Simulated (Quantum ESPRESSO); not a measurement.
# CdS (Hawleyite): zone-centre phonons

Aim: the zone-centre modes of CdS (Hawleyite).

Method: DFT LDA, scalar-relativistic, plane waves, JTH PAW pseudopotentials, in Quantum ESPRESSO 7.5.

### 1. The structure

It takes space group F-43m (No. 216, cubic). The conventional cell has a = 5.833 Å, b = 5.833 Å, c = 5.833 Å, α = 90.00°, β = 90.00°, γ = 90.00°. Nearest to Cd lie 4 S at 2.53 Å. Nearest to S lie 4 Cd at 2.53 Å. Farther neighbours and most contacts between anions are not listed.

### 2. A probe with smearing

A cheap run with smearing and empty bands tells whether the crystal has a gap, which decides between fixed occupations and smearing later on.

Contents of probe.in:

```
&control
   calculation = 'scf'
   prefix = 'x'
   outdir = './tmp'
   pseudo_dir = './pseudo'
   tprnfor = .true.
   tstress = .true.
   verbosity = 'high'
/
&system
   ibrav = 2
   celldm(1) = 11.02277248
   nat = 2
   ntyp = 2
   ecutwfc = 50.0
   ecutrho = 400.0
   occupations = 'smearing'
   smearing = 'gaussian'
   degauss = 0.01
/
&electrons
   conv_thr = 1.0d-07
   mixing_beta = 0.7
   electron_maxstep = 100
/
ATOMIC_SPECIES
 Cd    112.4140  Cd.upf
 S      32.0600  S.upf
ATOMIC_POSITIONS crystal
 Cd     0.000000000   0.000000000   0.000000000
 S      0.250000000   0.250000000   0.250000000
K_POINTS automatic
 6 6 6 0 0 0
```

Started as:

```console
OMP_NUM_THREADS=1 mpirun -n 4 pw.x -nk 4 -in probe.in > probe.out
```

Output:

```text
[banners, grids, parts of the stress and lines that vanish by symmetry left out]
Program PWSCF v.7.5
     file Cd.upf: wavefunction(s)  0S 5P 0P 4D 0D renormalized
     file S.upf: wavefunction(s)  3S 0S 3P 0P renormalized
[...]
kinetic-energy cutoff     =      50.0000  Ry
     charge density cutoff     =     400.0000  Ry
     scf convergence threshold =      1.0E-07
[...]
Exchange-correlation= SLA PW NOGX NOGC
                           (   1   4   0   0   0   0   0)
[...]
24 Sym. Ops. (no inversion) found
[...]
(     0          1          0      )
                  (     0          0          1      )
[...]
(  0.0000000  1.0000000  0.0000000 )
                  (  0.0000000  0.0000000  1.0000000 )
[...]
(     1          0         -1      )
                  (     0          0         -1      )
[...]
(  0.0000000  1.0000000  0.0000000 )
[...]
(    -1          0          1      )
                  (    -1          0          0      )
[...]
(  0.0000000  0.0000000  1.0000000 )
                  (  0.0000000 -1.0000000  0.0000000 )
[...]
number of k points=    16  Gaussian smearing, width (Ry)=  0.0100
[...]
End of self-consistent calculation
[...]
the Fermi energy is     6.1079 ev
!    total energy              =    -435.65662564 Ry
[...]
convergence has been achieved in   7 iterations
[...]
atom    1 type  1   force =    -0.00000000   -0.00000000   -0.00000000
     atom    2 type  2   force =     0.00000000    0.00000000    0.00000000
[...]
Total force =     0.000000     Total SCF correction =     0.000000
[...]
total   stress  (Ry/bohr**3)                   (kbar)     P=      -26.09
[...]
XML data file, charge density, pseudopotentials, collected wavefunctions

   JOB DONE.
```

Wall time 4.6 s (4 MPI ranks of Arm Neoverse V1, shared host); 18 s of CPU time.

Numbers from this step:

| Item | Value |
| --- | --- |
| volume per atom | 24.81 Å³ |
| pressure | -2.609 GPa |
| gap on the k-mesh | 0.8424 eV |

A gap of 0.84 eV opens on this mesh, so the crystal is taken as an insulator; the start stands at -2.6 GPa.

### 3. Relaxation

The relaxation runs at a cutoff a fifth above that of the response, since stress converges more slowly with the basis than frequencies do. Forces and stress are brought to rest with tight thresholds.

Contents of relax.in:

```
&control
   calculation = 'vc-relax'
   prefix = 'x'
   outdir = './tmp'
   pseudo_dir = './pseudo'
   tprnfor = .true.
   tstress = .true.
   forc_conv_thr = 2.0d-05
   etot_conv_thr = 1.0d-07
   nstep = 40
/
&system
   ibrav = 2
   celldm(1) = 11.02277248
   nat = 2
   ntyp = 2
   ecutwfc = 60
   ecutrho = 480.0
   occupations = 'fixed'
   nbnd = 11
/
&electrons
   conv_thr = 1.0d-11
   mixing_beta = 0.7
   electron_maxstep = 100
/
&ions
/
&cell
   press_conv_thr = 0.2
/
ATOMIC_SPECIES
 Cd    112.4140  Cd.upf
 S      32.0600  S.upf
ATOMIC_POSITIONS crystal
 Cd     0.000000000   0.000000000   0.000000000
 S      0.250000000   0.250000000   0.250000000
K_POINTS automatic
 8 8 8 0 0 0
```

Started as:

```console
OMP_NUM_THREADS=1 mpirun -n 4 pw.x -nk 4 -in relax.in > relax.out
```

Output:

```text
[banners, grids, parts of the stress and lines that vanish by symmetry left out]
[banner, memory and clock lines left out]
Program PWSCF v.7.5

[...]
kinetic-energy cutoff     =      60.0000  Ry
     charge density cutoff     =     480.0000  Ry
     scf convergence threshold =      1.0E-11
[...]
energy convergence thresh.=      1.0E-07
     force convergence thresh. =      2.0E-05
     press convergence thresh. =      2.0E-01
     Exchange-correlation= SLA PW NOGX NOGC
                           (   1   4   0   0   0   0   0)
[...]
24 Sym. Ops. (no inversion) found
[...]
number of k points=    29
[...]
c_bands:  2 eigenvalues not converged
     c_bands:  2 eigenvalues not converged
[...]
End of self-consistent calculation
[...]
highest occupied, lowest unoccupied level (ev):     5.6730    6.5170
!    total energy              =    -435.65795759 Ry
[...]
convergence has been achieved in  12 iterations
[...]
atom    1 type  1   force =     0.00000000   -0.00000000    0.00000000
     atom    2 type  2   force =     0.00000000   -0.00000000    0.00000000
     Total force =     0.000000     Total SCF correction =     0.000000
[...]
total   stress  (Ry/bohr**3)                   (kbar)     P=      -24.98
[...]
number of bfgs steps    =   0
[...]
CELL_PARAMETERS (alat= 11.02277248)
[...]
ATOMIC_POSITIONS (crystal)
Cd               0.0000000000        0.0000000000       -0.0000000000
S                0.2500000000        0.2500000000        0.2500000000
[...]
New effective cutoffs (rho, wfc):  483.68   60.50
[...]
End of self-consistent calculation
[...]
highest occupied, lowest unoccupied level (ev):     5.8439    6.7144
!    total energy              =    -435.65857043 Ry
[...]
convergence has been achieved in  16 iterations
[...]
atom    1 type  1   force =    -0.00000000   -0.00000000    0.00000000
     atom    2 type  2   force =     0.00000000    0.00000000    0.00000000
     Total force =     0.000000     Total SCF correction =     0.000000
[...]
total   stress  (Ry/bohr**3)                   (kbar)     P=      -17.39
[...]
number of bfgs steps    =   1
[...]
CELL_PARAMETERS (alat= 11.02277248)
[...]
ATOMIC_POSITIONS (crystal)
Cd               0.0000000000        0.0000000000       -0.0000000000
S                0.2500000000        0.2500000000        0.2500000000
[...]
New effective cutoffs (rho, wfc):  489.93   61.28
[...]
End of self-consistent calculation
[...]
highest occupied, lowest unoccupied level (ev):     6.1068    7.0168
!    total energy              =    -435.65905678 Ry
[...]
convergence has been achieved in  19 iterations
[...]
atom    1 type  1   force =    -0.00000000   -0.00000000    0.00000000
     atom    2 type  2   force =     0.00000000    0.00000000   -0.00000000
     Total force =     0.000000     Total SCF correction =     0.000000
[...]
total   stress  (Ry/bohr**3)                   (kbar)     P=       -5.09
[...]
number of bfgs steps    =   2
[...]
CELL_PARAMETERS (alat= 11.02277248)
[...]
ATOMIC_POSITIONS (crystal)
[...]
New effective cutoffs (rho, wfc):  492.50   61.60
[...]
End of self-consistent calculation
[...]
highest occupied, lowest unoccupied level (ev):     6.2160    7.1418
!    total energy              =    -435.65909880 Ry
[...]
convergence has been achieved in  17 iterations
[...]
atom    1 type  1   force =     0.00000000    0.00000000    0.00000000
     atom    2 type  2   force =    -0.00000000   -0.00000000   -0.00000000
     Total force =     0.000000     Total SCF correction =     0.000000
[...]
total   stress  (Ry/bohr**3)                   (kbar)     P=        0.25
[...]
number of bfgs steps    =   3
[...]
CELL_PARAMETERS (alat= 11.02277248)
[...]
ATOMIC_POSITIONS (crystal)
[...]
New effective cutoffs (rho, wfc):  492.38   61.59
[...]
End of self-consistent calculation
[...]
highest occupied, lowest unoccupied level (ev):     6.2108    7.1359
!    total energy              =    -435.65909890 Ry
[...]
convergence has been achieved in  14 iterations
[...]
atom    1 type  1   force =     0.00000000    0.00000000    0.00000000
     atom    2 type  2   force =     0.00000000    0.00000000    0.00000000
     Total force =     0.000000     Total SCF correction =     0.000000
[...]
total   stress  (Ry/bohr**3)                   (kbar)     P=       -0.00
[...]
number of bfgs steps    =   4
[...]
small trust_radius: resetting bfgs history
[...]
CELL_PARAMETERS (alat= 11.02277248)
[...]
ATOMIC_POSITIONS (crystal)
[...]
New effective cutoffs (rho, wfc):  492.38   61.59
[...]
End of self-consistent calculation
[...]
highest occupied, lowest unoccupied level (ev):     6.2108    7.1359
!    total energy              =    -435.65909890 Ry
[...]
convergence has been achieved in   7 iterations
[...]
atom    1 type  1   force =     0.00000000    0.00000000   -0.00000000
     atom    2 type  2   force =    -0.00000000   -0.00000000    0.00000000
     Total force =     0.000000     Total SCF correction =     0.000000
[...]
total   stress  (Ry/bohr**3)                   (kbar)     P=       -0.00
[...]
bfgs converged in   6 scf cycles and   5 bfgs steps
[...]
End of BFGS Geometry Optimization
     Final enthalpy           =    -435.6590989008 Ry
     File ./tmp/x.bfgs deleted, as requested
[...]
CELL_PARAMETERS (alat= 11.02277248)
[...]
ATOMIC_POSITIONS (crystal)
Cd               0.0000000000        0.0000000000       -0.0000000000
S                0.2500000000        0.2500000000        0.2500000000
[...]
Final scf calculation at the relaxed structure.
[...]
kinetic-energy cutoff     =      60.0000  Ry
     charge density cutoff     =     480.0000  Ry
     scf convergence threshold =      1.0E-13
[...]
press convergence thresh. =      2.0E-01
     Exchange-correlation= SLA PW NOGX NOGC
                           (   1   4   0   0   0   0   0)
[...]
24 Sym. Ops. (no inversion) found
[...]
number of k points=    29
[...]
c_bands:  1 eigenvalues not converged
     c_bands:  1 eigenvalues not converged
[...]
c_bands:  3 eigenvalues not converged
     c_bands:  3 eigenvalues not converged
[...]
End of self-consistent calculation
[...]
highest occupied, lowest unoccupied level (ev):     6.2108    7.1359
!    total energy              =    -435.65904009 Ry
[...]
convergence has been achieved in  13 iterations
[...]
atom    1 type  1   force =     0.00000000    0.00000000   -0.00000000
     atom    2 type  2   force =    -0.00000000   -0.00000000    0.00000000
     Total force =     0.000000     Total SCF correction =     0.000000
[...]
total   stress  (Ry/bohr**3)                   (kbar)     P=       -0.36
[...]
XML data file, charge density, pseudopotentials, collected wavefunctions
```

The job ended after 75 s (4 MPI ranks; 5 min of CPU time).

Relaxation path:

| step | energy less that of the first step (eV) | largest force (eV/Å) | pressure (GPa) | volume (Å³) |
| --- | --- | --- | --- | --- |
| 1 | 0.0000 | 0.0000 | -2.50 | 49.62 |
| 2 | -0.0083 | 0.0000 | -1.74 | 48.99 |
| 3 | -0.0150 | 0.0000 | -0.51 | 48.05 |
| 4 | -0.0155 | 0.0000 | 0.03 | 47.68 |
| 5 | -0.0155 | 0.0000 | 0.00 | 47.69 |
| 6 | -0.0155 | 0.0000 | 0.00 | 47.69 |
| 7 | -0.0147 | 0.0000 | -0.04 | 47.69 |

| conventional cell, symmetrised | before | after | change |
| --- | --- | --- | --- |
| a (Å) | 5.833 | 5.757 | -1.3 % |
| b (Å) | 5.833 | 5.757 | -1.3 % |
| c (Å) | 5.833 | 5.757 | -1.3 % |
| volume (Å³/atom) | 24.81 | 23.85 | -3.9 % |

The relaxed structure:

```cif
data_structure
_symmetry_space_group_name_H-M 'P 1'
_symmetry_Int_Tables_number 1
_cell_length_a 4.0706
_cell_length_b 4.0706
_cell_length_c 4.0706
_cell_angle_alpha 60.000
_cell_angle_beta 60.000
_cell_angle_gamma 60.000
_cell_volume 47.69
loop_
_atom_site_label
_atom_site_type_symbol
_atom_site_fract_x
_atom_site_fract_y
_atom_site_fract_z
_atom_site_occupancy
Cd1 Cd 0.00000 0.00000 0.00000 1
S2 S 0.25000 0.25000 0.25000 1
```

The last row of the table of steps is pw.x's closing run on a basis chosen anew for the final cell, so its energy can jump.

Numbers from this step:

```yaml
volume_per_atom: 23.85 Å³
pressure: -0.036 GPa
gap_on_the_k_mesh: 0.9251 eV
```

The volume changes by -3.9 % from the cell with which this run began.

### 4. Ground state

The response is built on this ground state, so it is converged far tighter than an energy would need. With a gap, occupations are fixed, which also allows the response to an electric field.

Contents of scf.in:

```
&control
   calculation = 'scf'
   prefix = 'x'
   outdir = './tmp'
   pseudo_dir = './pseudo'
   tprnfor = .true.
   tstress = .true.
/
&system
   ibrav = 2
   celldm(1) = 10.87863525
   nat = 2
   ntyp = 2
   ecutwfc = 50.0
   ecutrho = 400.0
   occupations = 'fixed'
   nbnd = 11
/
&electrons
   conv_thr = 1.0d-12
   mixing_beta = 0.7
   electron_maxstep = 100
/
ATOMIC_SPECIES
 Cd    112.4140  Cd.upf
 S      32.0600  S.upf
ATOMIC_POSITIONS crystal
 Cd     0.000000000   0.000000000   0.000000000
 S      0.250000000   0.250000000   0.250000000
K_POINTS automatic
 8 8 8 0 0 0
```

Started as:

```console
OMP_NUM_THREADS=1 mpirun -n 4 pw.x -nk 4 -in scf.in > scf.out
```

Output:

```text
[banners, grids, parts of the stress and lines that vanish by symmetry left out]
[banner, memory and clock lines left out]
Program PWSCF v.7.5

[...]
kinetic-energy cutoff     =      50.0000  Ry
     charge density cutoff     =     400.0000  Ry
     scf convergence threshold =      1.0E-12
[...]
Exchange-correlation= SLA PW NOGX NOGC
                           (   1   4   0   0   0   0   0)
[...]
24 Sym. Ops. (no inversion) found
[...]
number of k points=    29
[...]
c_bands:  4 eigenvalues not converged
     c_bands:  2 eigenvalues not converged
[...]
End of self-consistent calculation
[...]
highest occupied, lowest unoccupied level (ev):     6.2107    7.1358
!    total energy              =    -435.65791863 Ry
[...]
convergence has been achieved in  11 iterations
[...]
atom    1 type  1   force =     0.00000000    0.00000000   -0.00000000
     atom    2 type  2   force =     0.00000000    0.00000000    0.00000000
     Total force =     0.000000     Total SCF correction =     0.000000
[...]
total   stress  (Ry/bohr**3)                   (kbar)     P=       -1.42
[...]
XML data file, charge density, pseudopotentials, collected wavefunctions
```

The job ended after 10 s (4 MPI ranks).

This step gave:

* pressure: -0.142 GPa

The cell stands at -0.14 GPa, close enough for phonons.

[end of part 1 of 2]

[Host names and launcher messages were left out of these logs when they were recorded.]

[Logs are printed without paths, hosts, clocks, repeated set-up lines and the standing remarks that a program may print on its own settings, such as how far it seeks lower states.]

[Hosts, paths, dates, database ids (printed as entryN), source tags and the programs' standing remarks are cut or masked in the printed files.]
